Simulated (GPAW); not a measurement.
# Bands by layer and vacuum level of bilayer T-SnO2, part 4 of 4

Aim: the bands that angle-resolved photoemission would see on bilayer T-SnO2, and the vacuum level. Spin–orbit coupling is left out of the bands unless a step names it.

GPAW 26.7.0; DFT, LDA, PAW datasets of GPAW, plane waves, scalar-relativistic.

So far, gap on the k-mesh (eV): step 2 (the crystal that the slab is cut from) 1.95.

## 4. Layer-resolved bands, DOS and potential (continued)

From the valence-band maximum. Planar mean, electrostatic potential against z:

z (Å), planar mean, electrostatic potential (eV) and a bar from the least value:
```
      0.0        8.4 ##############################
      0.5        8.4 ##############################
      1.0        8.4 ##############################
      1.5        8.4 ##############################
      2.0        8.4 ##############################
      2.5        8.4 ##############################
      3.0        8.4 ##############################
      3.5        8.4 ##############################
      4.0        8.4 ##############################
      4.5        8.4 ##############################
      5.0        8.4 ##############################
      5.5        8.3 ##############################
      6.0        8.3 ##############################
      6.5        7.8 #############################
      7.0        4.8 ##########################
      7.5       -8.0 ############
      8.0      -10.8 #########
      8.5      -19.6 
      9.0      -11.3 #########
      9.5       -8.7 ############
     10.0        4.4 ##########################
     10.5        7.7 #############################
     11.0        8.3 ##############################
     11.5        8.2 ##############################
     12.0        7.5 #############################
     12.5        3.1 ########################
     13.0       -9.7 ###########
     13.5      -12.7 #######
     14.0      -19.1 #
     14.5       -9.9 ##########
     15.0       -6.0 ###############
     15.5        5.6 ###########################
     16.0        7.9 ##############################
     16.5        8.3 ##############################
     17.0        8.3 ##############################
     17.5        8.4 ##############################
     18.0        8.4 ##############################
     18.5        8.4 ##############################
     19.0        8.4 ##############################
     19.5        8.4 ##############################
     20.0        8.4 ##############################
     20.5        8.4 ##############################
     21.0        8.4 ##############################
     21.5        8.4 ##############################
     22.0        8.4 ##############################
```

The DOS has structure finer than the step of the table below, so its rows give means over 1 eV, whole bins alone (the curve runs from -21.8 to 7.92 eV). Peaks (eV: height): -19.5: 38.2, -14.9: 7.58, -4.1: 6.99, -1.3: 7.73, -0.2: 11.1.

The DOS by E, zero at the valence-band maximum; means over each step:

E (eV), DOS (states/eV/cell) and a bar:
```
      -21        0.3 #
      -20       11.1 ##############################
      -19        8.7 ########################
      -18        0.7 ##
      -17        2.3 ######
      -16        1.4 ####
      -15        3.6 ##########
      -14        0.0 
      -13        0.0 
      -12        0.0 
      -11        0.0 
      -10        0.0 
       -9        0.0 
       -8        0.0 
       -7        1.0 ###
       -6        1.6 ####
       -5        0.8 ##
       -4        4.1 ###########
       -3        3.3 #########
       -2        2.7 #######
       -1        5.4 ###############
        0        5.1 ##############
        1        0.0 
        2        0.0 
        3        0.3 #
        4        0.6 ##
        5        1.6 ####
        6        2.0 ######
        7        1.8 #####
```

Electrostatic potential energy averaged over the atom's compensation charge by atom:

```tsv
atom	electrostatic potential energy averaged over the atom's compensation charge (eV)
O1	-149
Sn2	-105
O3	-149
O4	-149
Sn5	-105
O6	-149
```

States with weight above 0.08 nearest the zero at K of the zone, within the window kept, -6.8 to 5.4 eV (levels that the program groups as degenerate share a row):

```tsv
E (eV)	weight, total	weight, top	weight, middle
-3.79	1.00	0.40	0.18
-3.78	1.00	0.27	0.20
-3.75	1.00	0.28	0.19
-3.74	1.00	0.41	0.16
-2.75	1.00	0.30	0.19
-2.71	1.00	0.30	0.18
-0.29	1.00	0.28	0.40
-0.20	1.00	0.38	0.12
-0.17	1.00	0.38	0.12
-0.08	1.00	0.28	0.40
```

States with weight above 0.08 nearest the zero at Γ of the zone, within the window kept, -6.8 to 5.4 eV (levels that the program groups as degenerate share a row):

```tsv
E (eV)	weight, total	weight, top	weight, middle
-3.42	1.00	0.34	0.28
-3.31	1.00	0.35	0.24
-1.46	2.00	0.62	0.32
-1.45	2.00	0.64	0.30
-0.96	2.00	0.62	0.32
-0.95	1.00	0.34	0.26
-0.95	2.00	0.60	0.34
-0.69	1.00	0.36	0.24
2.28	1.00	0.35	0.17
2.64	1.00	0.37	0.13
```

States with weight above 0.08 nearest the zero at M of the zone, within the window kept, -6.8 to 5.4 eV (levels that the program groups as degenerate share a row):

```tsv
E (eV)	weight, total	weight, top	weight, middle
-4.40	1.00	0.33	0.19
-4.35	1.00	0.33	0.18
-3.34	1.00	0.34	0.13
-3.33	1.00	0.34	0.12
-1.25	1.00	0.32	0.30
-1.12	1.00	0.34	0.25
-0.48	1.00	0.29	0.18
-0.46	1.00	0.29	0.18
-0.31	1.00	0.36	0.24
-0.16	1.00	0.34	0.29
```

The largest force component on a free atom is 0.009 eV/Å, so the atoms are at rest for these settings too.

## 5. Outcome

```
ionisation potential          : 8.36 eV
electron affinity (Kohn–Sham) : 6.08 eV
```

**Reading.** The valence top of bilayer T-SnO2 lies 8.36 eV below the vacuum and the lowest empty level 6.08 eV. The gap on the path is indirect, from a point between K and Γ to Γ. The scalar-relativistic gap is 0.34 eV wider than in the crystal as given, the usual direction, since the bands that disperse along the stacking narrow in few sheets; relaxation of the sheet may add to it. The structure comes from a computed Materials Project entry, not from a measurement. The in-plane lattice is the parent's, not this functional's own, and band edges are sensitive to such strain. Spin–orbit coupling is left out, which matters for the heavy atoms here. The affinity uses the Kohn–Sham gap, which is too small, so the true affinity is lower and the true ionisation potential usually higher.

Measured cost of the runs behind these results (GPAW, LDA, SnO2, 6 atoms, cutoff 500 eV), all on 4 MPI ranks of AMD EPYC 7R32 (Zen 2), shared host:

| run | k-mesh | dense mesh | wall time |
| --- | --- | --- | --- |
| SCF and bands | 12×12×4 | 12×12×4 | 2.7 min |
| relaxation | 6×6×1 | – | 66 s |
| SCF and bands | 12×12×1 | – | 2.4 min |

[Logs are printed without paths, hosts, clocks, repeated set-up lines and the standing remarks that a program may print on its own settings, such as how far it seeks lower states.]

[Hosts, paths, dates, database ids (printed as entryN), source tags and the programs' standing remarks are cut or masked in the printed files.]

[Maps of the electrostatic potential energy from the unnamed code leave out the sawtooth potential of an applied field or a dipole correction, so their vacuum need not be flat; work functions include it.]
